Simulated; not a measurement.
**Charge state 0 of Sb_Ba in BaBr2 (Pnma)**

Aim: the structure, spin and electronic states of Sb_Ba in BaBr2 (Pnma) with charge 0. The model is a cell of 72 host atoms with 1 Ba taken out and 1 Sb put in.

Method: plane-wave PAW DFT, PBEsol; relaxation and single points of a defect supercell.

## 1. Set-up

The cell holds 72 atoms: 23 Ba, 48 Br and 1 Sb. Its edges and angles: a = 16.302 Å, b = 14.718 Å, c = 9.828 Å, α = 90.0°, β = 90.0°, γ = 90.0°. It derives from BaBr2 (space group Pnma). Nearest the centre at fractional (0.374, 0.417, 0.618): Sb15 at 0.00 Å, Br22 at 3.18 Å, Br23 at 3.20 Å, Br11 at 3.20 Å, Br60 at 3.26 Å, Br19 at 3.34 Å, Br8 at 3.36 Å, Br20 at 3.36 Å.

Screening for the image-charge correction: ε∞ = (3.83, 3.85, 3.88), ε0 = (11.30, 10.17, 11.19), from a response run on this crystal (DFPT, PBEsol) at that run's own cell.

The cell's shortest repeat is 9.8 Å.

The run is spin-polarised, with the moment locked to 1 μB.

## 2. Relaxation, PBEsol

Each atom starts 0.05 Å or so off its site in a random direction: a symmetric start keeps its symmetry, and would miss off-centre moves and Jahn–Teller distortions. Forces are taken at one point at (¼, ¼, ¼). The electron count is odd, so at least one spin is unpaired; this run locks the moment at 1 μB.

Contents of q0_M1.relax/input.yaml:

```yaml
crystal:
  lattice:
    - [16.3017604, 0.0, 0.0]
    - [0.0, 14.71759611, 0.0]
    - [0.0, 0.0, 9.8277446]
  atoms:
    - { symbol: Ba, position: [0.12374209, 0.08333333, 0.88239027] }
    - { symbol: Ba, position: [0.37625791, 0.25, 0.11760973] }
    - { symbol: Ba, position: [0.37374209, 0.08333333, 0.61760973] }
    - { symbol: Ba, position: [0.12625791, 0.25, 0.38239027] }
    - { symbol: Br, position: [0.01393874, 0.08333333, 0.16917777] }
    - { symbol: Br, position: [0.48606126, 0.25, 0.83082223] }
    - { symbol: Br, position: [0.26393874, 0.08333333, 0.33082223] }
    - { symbol: Br, position: [0.23606126, 0.25, 0.66917777] }
    - { symbol: Br, position: [0.17851217, 0.25, 0.07022943] }
    - { symbol: Br, position: [0.32148783, 0.08333333, 0.92977057] }
    - { symbol: Br, position: [0.42851217, 0.25, 0.42977057] }
    - { symbol: Br, position: [0.07148783, 0.08333333, 0.57022943] }
    - { symbol: Ba, position: [0.12374209, 0.41666667, 0.88239027] }
    - { symbol: Ba, position: [0.37625791, 0.58333333, 0.11760973] }
    - { symbol: Sb, position: [0.37374209, 0.41666667, 0.61760973] }
    - { symbol: Ba, position: [0.12625791, 0.58333333, 0.38239027] }
    - { symbol: Br, position: [0.01393874, 0.41666667, 0.16917777] }
    - { symbol: Br, position: [0.48606126, 0.58333333, 0.83082223] }
    - { symbol: Br, position: [0.26393874, 0.41666667, 0.33082223] }
    - { symbol: Br, position: [0.23606126, 0.58333333, 0.66917777] }
    - { symbol: Br, position: [0.17851217, 0.58333333, 0.07022943] }
    - { symbol: Br, position: [0.32148783, 0.41666667, 0.92977057] }
    - { symbol: Br, position: [0.42851217, 0.58333333, 0.42977057] }
    - { symbol: Br, position: [0.07148783, 0.41666667, 0.57022943] }
    - { symbol: Ba, position: [0.12374209, 0.75, 0.88239027] }
    - { symbol: Ba, position: [0.37625791, 0.91666667, 0.11760973] }
    - { symbol: Ba, position: [0.37374209, 0.75, 0.61760973] }
    - { symbol: Ba, position: [0.12625791, 0.91666667, 0.38239027] }
    - { symbol: Br, position: [0.01393874, 0.75, 0.16917777] }
    - { symbol: Br, position: [0.48606126, 0.91666667, 0.83082223] }
    - { symbol: Br, position: [0.26393874, 0.75, 0.33082223] }
    - { symbol: Br, position: [0.23606126, 0.91666667, 0.66917777] }
    - { symbol: Br, position: [0.17851217, 0.91666667, 0.07022943] }
    - { symbol: Br, position: [0.32148783, 0.75, 0.92977057] }
    - { symbol: Br, position: [0.42851217, 0.91666667, 0.42977057] }
    - { symbol: Br, position: [0.07148783, 0.75, 0.57022943] }
    - { symbol: Ba, position: [0.62374209, 0.08333333, 0.88239027] }
    - { symbol: Ba, position: [0.87625791, 0.25, 0.11760973] }
    - { symbol: Ba, position: [0.87374209, 0.08333333, 0.61760973] }
    - { symbol: Ba, position: [0.62625791, 0.25, 0.38239027] }
    - { symbol: Br, position: [0.51393874, 0.08333333, 0.16917777] }
    - { symbol: Br, position: [0.98606126, 0.25, 0.83082223] }
    - { symbol: Br, position: [0.76393874, 0.08333333, 0.33082223] }
    - { symbol: Br, position: [0.73606126, 0.25, 0.66917777] }
    - { symbol: Br, position: [0.67851217, 0.25, 0.07022943] }
    - { symbol: Br, position: [0.82148783, 0.08333333, 0.92977057] }
    - { symbol: Br, position: [0.92851217, 0.25, 0.42977057] }
    - { symbol: Br, position: [0.57148783, 0.08333333, 0.57022943] }
    - { symbol: Ba, position: [0.62374209, 0.41666667, 0.88239027] }
    - { symbol: Ba, position: [0.87625791, 0.58333333, 0.11760973] }
    - { symbol: Ba, position: [0.87374209, 0.41666667, 0.61760973] }
    - { symbol: Ba, position: [0.62625791, 0.58333333, 0.38239027] }
    - { symbol: Br, position: [0.51393874, 0.41666667, 0.16917777] }
    - { symbol: Br, position: [0.98606126, 0.58333333, 0.83082223] }
    - { symbol: Br, position: [0.76393874, 0.41666667, 0.33082223] }
    - { symbol: Br, position: [0.73606126, 0.58333333, 0.66917777] }
    - { symbol: Br, position: [0.67851217, 0.58333333, 0.07022943] }
    - { symbol: Br, position: [0.82148783, 0.41666667, 0.92977057] }
    - { symbol: Br, position: [0.92851217, 0.58333333, 0.42977057] }
    - { symbol: Br, position: [0.57148783, 0.41666667, 0.57022943] }
    - { symbol: Ba, position: [0.62374209, 0.75, 0.88239027] }
    - { symbol: Ba, position: [0.87625791, 0.91666667, 0.11760973] }
    - { symbol: Ba, position: [0.87374209, 0.75, 0.61760973] }
    - { symbol: Ba, position: [0.62625791, 0.91666667, 0.38239027] }
    - { symbol: Br, position: [0.51393874, 0.75, 0.16917777] }
    - { symbol: Br, position: [0.98606126, 0.91666667, 0.83082223] }
    - { symbol: Br, position: [0.76393874, 0.75, 0.33082223] }
    - { symbol: Br, position: [0.73606126, 0.91666667, 0.66917777] }
    - { symbol: Br, position: [0.67851217, 0.91666667, 0.07022943] }
    - { symbol: Br, position: [0.82148783, 0.75, 0.92977057] }
    - { symbol: Br, position: [0.92851217, 0.91666667, 0.42977057] }
    - { symbol: Br, position: [0.57148783, 0.75, 0.57022943] }
  host:
    repeats: [2, 3, 1]
    atoms:
      - { symbol: Ba, position: [0.24748418, 0.25, 0.88239027] }
      - { symbol: Ba, position: [0.75251582, 0.75, 0.11760973] }
      # ... 10 more atoms of the perfect host
basis:
  ecutwfc: 420
  xc_grid: 2
hamiltonian:
  xc: pbesol
  pseudopotentials: { kind: paw, paw: { folder: soft_1 }, xc_functional: pbe }
kpoints:
  mp_grid: { grid: [1, 1, 1], shift: [0.25, 0.25, 0.25] }
magnetization:
  spin_polarized: true
  initial_magnetization: 1
  spin_locking: { lock_magnetization: hard }
scf:
  occupations: { method: fixed }
  max_iter: 60
output:
  forces: true
  charged_corrections:
    epsilon: [3.83, 3.85, 3.88]
    static_epsilon: [11.3, 10.17, 11.19]
    defect_position: [0.373742, 0.416667, 0.61761]
relax:
  f_tol: 0.02
  max_steps: 80
  random_displacement: { amplitude: 0.05, seed: 8274 }
checkpoint:
  write: "../q0_M1.relax.run"
  compress: false
  write_wavefunctions: true
  write_every: 100000
```

Launch:

```sh
$ dft run input.yaml --threads 4 --pin off --max-ram 15073MiB --backend cpu --events-out ev --progress --plain --runs-dir out
```

Numbers of over 12 decimals in the logs are rounded to 6 here.

Output:

```text
[... repeated set-up lines and file paths are left out, and long positions are rounded to six places ...]
Engine: dft, aarch64-unknown-linux-gnu
Pseudopotentials: kind: paw
Pseudopotential: Ba, paw, valence charge 10, recommended cutoff 420 eV (normal), soft_1/Ba.paw
Pseudopotential: Br, paw, valence charge 7, recommended cutoff 420 eV (normal), soft_1/Br.paw
Pseudopotential: Sb, paw, valence charge 15, recommended cutoff 420 eV (normal), soft_1/Sb.paw
Functional definition: PBEsol
  exchange = pbesol_x
  correlation = pbesol_c
Crystal: 72 atoms, lattice volume = 2357.899 Å³
Basis set: ecut = 420 eV, 46151 PW (Γ), exchange–correlation on 240×200×144 points (8 copies of the dense FFT grid, shifted against one another)
Bands: 363, of which v1, the nominal top of the filled ones, is band 291 counted from 1 (290 counted from 0)
Symmetry: 1 space group operations
k-points: 1
Non-local potential: Ba, projectors of the file, l = 0: 3, l = 1: 2, l = 2: 2, l = 3: 2
Non-local potential: Br, projectors of the file, l = 0: 2, l = 1: 2, l = 2: 2
Non-local potential: Sb, projectors of the file, l = 0: 2, l = 1: 2, l = 2: 2, l = 3: 1
PAW form: soft (Blöchl's): semilocal exchange-correlation on the pseudo side does not see the compensation charge
PAW frozen core: Ba, regenerated for the run's functional, and the local potential with it (the file was generated under x = pbe(κ = 0.804, μ = 0.219515), c = pbe(β = 0.066725))
PAW frozen core: Br, regenerated for the run's functional, and the local potential with it (the file was generated under x = pbe(κ = 0.804, μ = 0.219515), c = pbe(β = 0.066725))
PAW frozen core: Sb, regenerated for the run's functional, and the local potential with it (the file was generated under x = pbe(κ = 0.804, μ = 0.219515), c = pbe(β = 0.066725))
PAW one-centre angular grid: Ba, 194 points (default); XC on 64 Gauss nodes
PAW one-centre angular grid: Br, 110 points (default); XC on 64 Gauss nodes
PAW one-centre angular grid: Sb, 590 points (default); XC on 64 Gauss nodes
Initial density: superposition of atomic densities (chi_scale 0.1, normalization cell, long waves kept (reshape's long-wave potential 0.51 eV rms))
Starting moments: Σ|m| = 1 μB on 72 of 72 sites
Initial wavefunctions: pseudopotential atomic-orbital guess
Functional: x = pbesol(κ = 0.804, μ = 0.123457), c = pbesol(β = 0.046)
SCF iter   1: F=—  HF=-272796.589012 eV  |F-HF|=—  |Δ(HF+E_count)|=         —  Δρ=1.87e-2 (↑1.87e-2 ↓1.84e-2)  dr2=1.35e2  dr2_m=6.97e-3  M=1.000 μB ∫|m|=1.005 μB  β_m=0.30  ethr=3.10e-3  ⟨swp⟩=6.5  Hψ=2565  notcnv=0  defer=135
preconditioner: auto → Resta (q_TF=auto, 2.160 Å⁻¹)  ε∞=6.4  [insulator: Δε(μ)=0.269 eV  Ē_g=5.603 eV  n_scr=410 (ndim 8)  ℏωp=13.0 eV  f_vac=0.000  ε∞_Penn≈6.4]
spin=Collinear: Resta preconditioning applied to the charge; magnetization (m = ρ↑ − ρ↓) channel mixes plain (no charge-response kernel on spin).
SCF iter   2: F=—  HF=-272774.792411 eV  |F-HF|=—  |Δ(HF+E_count)|=    2.18e1  Δρ=1.18e-2 (↑1.18e-2 ↓1.17e-2)  dr2=5.92e1  dr2_m=2.53e-3  M=1.000 μB ∫|m|=1.007 μB  β_m=0.57  ethr=3.10e-3  ⟨swp⟩=3.0  Hψ=1088  notcnv=0  defer=138
SCF iter   3: F=—  HF=-272758.231981 eV  |F-HF|=—  |Δ(HF+E_count)|=    1.66e1  Δρ=4.58e-3 (↑4.58e-3 ↓3.24e-3)  dr2=3.24e0  dr2_m=7.52e-2  M=1.000 μB ∫|m|=1.158 μB  β_m=0.65  ethr=3.10e-3  ⟨swp⟩=4.0  Hψ=1225  notcnv=0  defer=140
SCF iter   4: F=—  HF=-272757.600420 eV  |F-HF|=—  |Δ(HF+E_count)|=   6.32e-1  Δρ=2.28e-3 (↑2.28e-3 ↓1.73e-3)  dr2=6.77e-1  dr2_m=1.72e-2  M=1.000 μB ∫|m|=1.109 μB  β_m=0.82  ethr=5.58e-4  ⟨swp⟩=3.0  Hψ=1367  notcnv=0  defer=140
SCF iter   5: F=—  HF=-272757.509723 eV  |F-HF|=—  |Δ(HF+E_count)|=   9.07e-2  Δρ=6.25e-4 (↑6.25e-4 ↓5.10e-4)  dr2=4.09e-2  dr2_m=1.93e-3  M=1.000 μB ∫|m|=1.092 μB  β_m=0.86  ethr=1.17e-4  ⟨swp⟩=3.5  Hψ=1416  notcnv=0  defer=141
SCF iter   6: F=—  HF=-272757.517476 eV  |F-HF|=—  |Δ(HF+E_count)|=   7.75e-3  Δρ=3.02e-4 (↑3.02e-4 ↓1.82e-4)  dr2=1.04e-2  dr2_m=3.76e-4  M=1.000 μB ∫|m|=1.081 μB  β_m=0.93  ethr=7.04e-6  ⟨swp⟩=2.5  Hψ=1176  notcnv=0  defer=141
SCF iter   7: F=—  HF=-272757.518526 eV  |F-HF|=—  |Δ(HF+E_count)|=   1.05e-3  Δρ=6.85e-5 (↑6.85e-5 ↓4.76e-5)  dr2=5.75e-4  dr2_m=1.09e-5  M=1.000 μB ∫|m|=1.071 μB  β_m=0.96  ethr=1.79e-6  ⟨swp⟩=3.0  Hψ=1324  notcnv=0  defer=141
SCF iter   8: F=—  HF=-272757.517923 eV  |F-HF|=—  |Δ(HF+E_count)|=   6.03e-4  Δρ=1.56e-5 (↑1.56e-5 ↓1.21e-5)  dr2=3.72e-5  dr2_m=4.30e-7  M=1.000 μB ∫|m|=1.070 μB  β_m=0.98  ethr=9.90e-8  ⟨swp⟩=2.5  Hψ=1333  notcnv=0  defer=141
SCF iter   9: F=-272757.517935 eV  HF=-272757.517935 eV  |F-HF|=7.08e-8  |Δ(HF+E_count)|=   1.14e-5  Δρ=3.30e-6 (↑3.30e-6 ↓3.18e-6)  dr2=1.90e-6  dr2_m=1.37e-8  M=1.000 μB ∫|m|=1.070 μB  ethr=1.72e-9  ⟨swp⟩=4.5  Hψ=2185  notcnv=0
SCF 1 converged in 9 iterations: F = -272757.517935 eV  dr2 = 1.90e-6
  greatest PAW one-centre occupation: 0.997 electrons in one spin orbital (limit 2), on the Sb atom at site 14 (counted from 0), in its partial waves of l = 2
relax step   1: F+E_penalty+E_count = -272757.51793481 eV  Δ(F+E_penalty+E_count) = +0.000e0 eV  max|allowed force component| = 6.923e-1 eV/Å  Δτ_max = 0.0000 Å  (9 SCF iters, dr2 threshold 1.00e-5 eV, accepted)
[... the SCF cycles and remarks between the steps are left out from here to the last step ...]
relax step   2: F+E_penalty+E_count = -272758.12042862 eV  Δ(F+E_penalty+E_count) = -6.025e-1 eV  max|allowed force component| = 3.822e-1 eV/Å  Δτ_max = 0.1956 Å  (5 SCF iters, dr2 threshold 3.00e-5 eV, accepted)
relax step   3: F+E_penalty+E_count = -272758.29927323 eV  Δ(F+E_penalty+E_count) = -1.788e-1 eV  max|allowed force component| = 1.924e-1 eV/Å  Δτ_max = 0.1950 Å  (6 SCF iters, dr2 threshold 9.13e-6 eV, accepted)
relax step   4: F+E_penalty+E_count = -272758.34923352 eV  Δ(F+E_penalty+E_count) = -4.996e-2 eV  max|allowed force component| = 9.514e-2 eV/Å  Δτ_max = 0.1187 Å  (6 SCF iters, dr2 threshold 9.39e-6 eV, accepted)
relax step   5: F+E_penalty+E_count = -272758.37477797 eV  Δ(F+E_penalty+E_count) = -2.554e-2 eV  max|allowed force component| = 4.555e-2 eV/Å  Δτ_max = 0.1558 Å  (6 SCF iters, dr2 threshold 2.21e-6 eV, accepted)
relax step   6: F+E_penalty+E_count = -272758.38103200 eV  Δ(F+E_penalty+E_count) = -6.254e-3 eV  max|allowed force component| = 4.186e-2 eV/Å  Δτ_max = 0.0596 Å  (6 SCF iters, dr2 threshold 4.76e-7 eV, accepted)
relax step   7: F+E_penalty+E_count = -272758.38638185 eV  Δ(F+E_penalty+E_count) = -5.350e-3 eV  max|allowed force component| = 6.226e-2 eV/Å  Δτ_max = 0.1182 Å  (7 SCF iters, dr2 threshold 4.02e-7 eV, accepted)
relax step   8: F+E_penalty+E_count = -272758.39035816 eV  Δ(F+E_penalty+E_count) = -3.976e-3 eV  max|allowed force component| = 1.930e-2 eV/Å  Δτ_max = 0.0223 Å  (5 SCF iters, dr2 threshold 3.28e-6 eV, accepted)
iter 1 solved again at ethr=3.52e-11 eV; its pass at ethr=3.10e-3 eV (dr2=2.04e-7 eV) is discarded
SCF iter   1: F=—  HF=-272758.390358 eV  |F-HF|=—  |Δ(HF+E_count)|=         —  Δρ=1.28e-6 (↑1.28e-6 ↓1.27e-6)  dr2=2.05e-7  dr2_m=1.83e-9  M=1.000 μB ∫|m|=1.066 μB  β_m=0.30  ethr=3.52e-11  ⟨swp⟩=1.0  Hψ=1770  notcnv=0  defer=137
SCF iter   2: F=—  HF=-272758.390358 eV  |F-HF|=—  |Δ(HF+E_count)|=   4.47e-8  Δρ=9.50e-7 (↑9.50e-7 ↓9.49e-7)  dr2=1.11e-7  dr2_m=9.26e-10  M=1.000 μB ∫|m|=1.066 μB  β_m=0.65  ethr=3.52e-11  ⟨swp⟩=2.0  Hψ=738  notcnv=0  defer=137
SCF iter   3: F=-272758.390358 eV  HF=-272758.390358 eV  |F-HF|=5.36e-9  |Δ(HF+E_count)|=   8.88e-8  Δρ=2.06e-7 (↑2.06e-7 ↓2.02e-7)  dr2=6.91e-9  dr2_m=2.04e-11  M=1.000 μB ∫|m|=1.066 μB  ethr=1.72e-11  ⟨swp⟩=4.0  Hψ=2045  notcnv=0
SCF 9 converged in 3 iterations: F = -272758.390358 eV  dr2 = 6.91e-9
relax step   9: F+E_penalty+E_count = -272758.39035822 eV  Δ(F+E_penalty+E_count) = -5.850e-8 eV  max|allowed force component| = 1.930e-2 eV/Å  Δτ_max = 0.0000 Å  (3 SCF iters, accepted)
NSCF: frozen V_eff on 1 k-points
the band table was solved once a step of the walk had ended and its energy, with any forces and stress, was formed, with the checks that follow a solve (3415 applications of the Hamiltonian). They found nothing against the state; [...]
SCF converged after 3 iterations
Magnetization: 1.0000 μB (291.0000 up, 290.0000 down)
Absolute magnetization: 1.0636 μB (∫|ρ↑−ρ↓|, with the PAW one-centre terms)
Spin contamination: 0.0024 ħ² per cell (⟨S²⟩ above its minimum at these occupations)
Per-site moments (μB) at R_I (Å): [(0.000991914, 1.301080), (0.00162517, 1.330272), (0.000481623, 1.311970), [... 69 left out ...]
Free energy (F): -272758.390358 eV
Harris-Foulkes:  -272758.390358 eV  (|F-HF|=5.36e-9)
Internal energy: -272758.390358 eV  (E = F + TS)
E sigma→0 (E₀):  -272758.390358 eV
Fermi energy:    6.463245 (↑ 6.463245, ↓ 4.453876) eV
--- Per-component energies (eV) ---
  E_band       = -2017.400687
  E_kinetic    = 10169.762318
  E_local      = -17710.200442  (includes V_loc(G=0)·N_el)
  E_nonlocal   = 5048.556924
  E_hartree    = 5188.361990
  E_xc         = -14003.420273
  E_vxc        = -8310.163071  (∫ρ·V_xc dr)
  E_paw        = -230906.846993  (= ΣΔE_a)
  E_vpaw       = -1592.080257  (= ΣTr[D̂ρ^β])
  E_aug_tail   = 0.000017  (compensation charges beyond the density's cutoff)
  E_ewald      = -30552.847822
  E_core_change = 8.243921  (= ΣΔE_core)
  E_smearing   = -0.000000  (= −TS)
  E_closure    = 0.000000  (closes the sum)
  Σ components = -272758.390358   (vs F -272758.390358, Δ=0.00e0)
--- Forces (eV/Å), atoms counted from 1 ---
  atom   1  Ba    -0.00490989    -0.00495308    -0.00813434
  atom   2  Ba     0.00797957    -0.01391611    -0.00237595
  [... 3 atoms left out ...]
  atom   6  Br     0.00436888    -0.00192489     0.00142453
  [... 1 atom left out ...]
  atom   8  Br    -0.00531221     0.00621123     0.00197368
  [... 2 atoms left out ...]
  atom  11  Br    -0.00464063     0.00808595    -0.00321243
  [... 3 atoms left out ...]
  atom  15  Sb     0.00409921    -0.00252617     0.00354347
  [... 2 atoms left out ...]
  atom  18  Br     0.00322414     0.00201410    -0.00043337
  atom  19  Br     0.00318515     0.00071257    -0.00774493
  atom  20  Br    -0.00335987    -0.00772552     0.00253368
  [... 1 atom left out ...]
  atom  22  Br     0.00479754    -0.00009678    -0.00052261
  atom  23  Br    -0.00332146    -0.00600269    -0.00503565
  [... 36 atoms left out ...]
  atom  60  Br     0.00516156    -0.00162827    -0.00263645
  [... 12 atoms left out ...]
  max |Σ_I F_I| component: 6.52e-5 eV/Å
--- Band table (eV) ---
  k-point 0 ↑: bands = ["-23.6006", "-23.6001", "-23.4297", "-23.4295", [... 355 left out ...] "10.6761", "10.6878", "10.7200", "10.7267"]
  k-point 0 ↓: bands = ["-23.5723", "-23.5717", "-23.3106", "-23.3086", [... 355 left out ...] "10.6800", "10.6918", "10.7248", "10.7316"]
--- Relaxed structure (9 steps of the walk, 9 accepted, 0 SCFs on fresh bases) ---
  F+E_penalty+E_count = -272758.39035822 eV   max|allowed force component| = 1.930e-2 eV/Å
  atoms:
    - { symbol: Ba, position: [0.121985, 0.079134, 0.885592] }
    - { symbol: Ba, position: [0.374194, 0.253609, 0.114713] }
    [... 3 atoms left out ...]
    - { symbol: Br, position: [0.489043, 0.241142, 0.839612] }
    [... 1 atom left out ...]
    - { symbol: Br, position: [0.240943, 0.259984, 0.659688] }
    [... 2 atoms left out ...]
    - { symbol: Br, position: [0.422924, 0.271728, 0.442189] }
    [... 3 atoms left out ...]
    - { symbol: Sb, position: [0.352167, 0.416190, 0.593475] }
    [... 2 atoms left out ...]
    - { symbol: Br, position: [0.489177, 0.592457, 0.840034] }
    - { symbol: Br, position: [0.258510, 0.416640, 0.293681] }
    - { symbol: Br, position: [0.240115, 0.574280, 0.660163] }
    [... 1 atom left out ...]
    - { symbol: Br, position: [0.325276, 0.417058, 0.910416] }
    - { symbol: Br, position: [0.422950, 0.561648, 0.442569] }
    [... 36 atoms left out ...]
    - { symbol: Br, position: [0.581570, 0.416654, 0.570076] }
    [... 12 atoms left out ...]
```

It took 10 min on 4 threads of Arm Neoverse V2, shared host; peak memory 8.1 GiB.

Relaxation path:

```tsv
step	energy less that of the first step (eV)	largest force component (eV/Å)
1	0.0000	0.6923
2	-0.6025	0.3822
3	-0.7813	0.1924
4	-0.8313	0.0951
5	-0.8568	0.0455
6	-0.8631	0.0419
7	-0.8684	0.0623
8	-0.8724	0.0193
9	-0.8724	0.0193
```

The atoms that moved most (Å, from the sites as typed, ahead of the random displacement, the mean shift of all atoms taken out):

```tsv
atom	dx	dy	dz	length
Sb15	-0.352	-0.010	-0.231	0.421
Br19	-0.089	-0.003	-0.359	0.370
Br23	-0.091	-0.322	0.132	0.359
Br11	-0.092	0.317	0.128	0.354
Br22	0.061	0.003	-0.184	0.194
Br8	0.079	0.144	-0.087	0.186
Br20	0.066	-0.136	-0.082	0.172
Br18	0.050	0.132	0.097	0.171
```

The largest force component ends at 0.0193 eV/Å, within the tolerance of 0.02 eV/Å. The energy fell by 0.87 eV, counted from the randomly displaced start.

Neighbours of Sb15 at the end:

```tsv
atom	distance (Å)
Br11	2.839
Br23	2.849
Br8	2.999
Br20	3.030
Br22	3.146
Br19	3.318
Br60	3.747
Br6	4.179
Br18	4.194
```

(Continued in part 2 of 2.)

[Logs are printed without paths, hosts, clocks, repeated set-up lines and the standing remarks that a program may print on its own settings, such as how far it seeks lower states.]

[Hosts, paths, dates, database ids (printed as entryN), source tags and the programs' standing remarks are cut or masked in the printed files.]

[A defect's name tells the site on which it was built; relaxed atoms can leave that site.]

[For some hosts the program warned that the k-mesh of the response run may be too coarse for force constants and the static dielectric constant; such warnings are not shown here.]
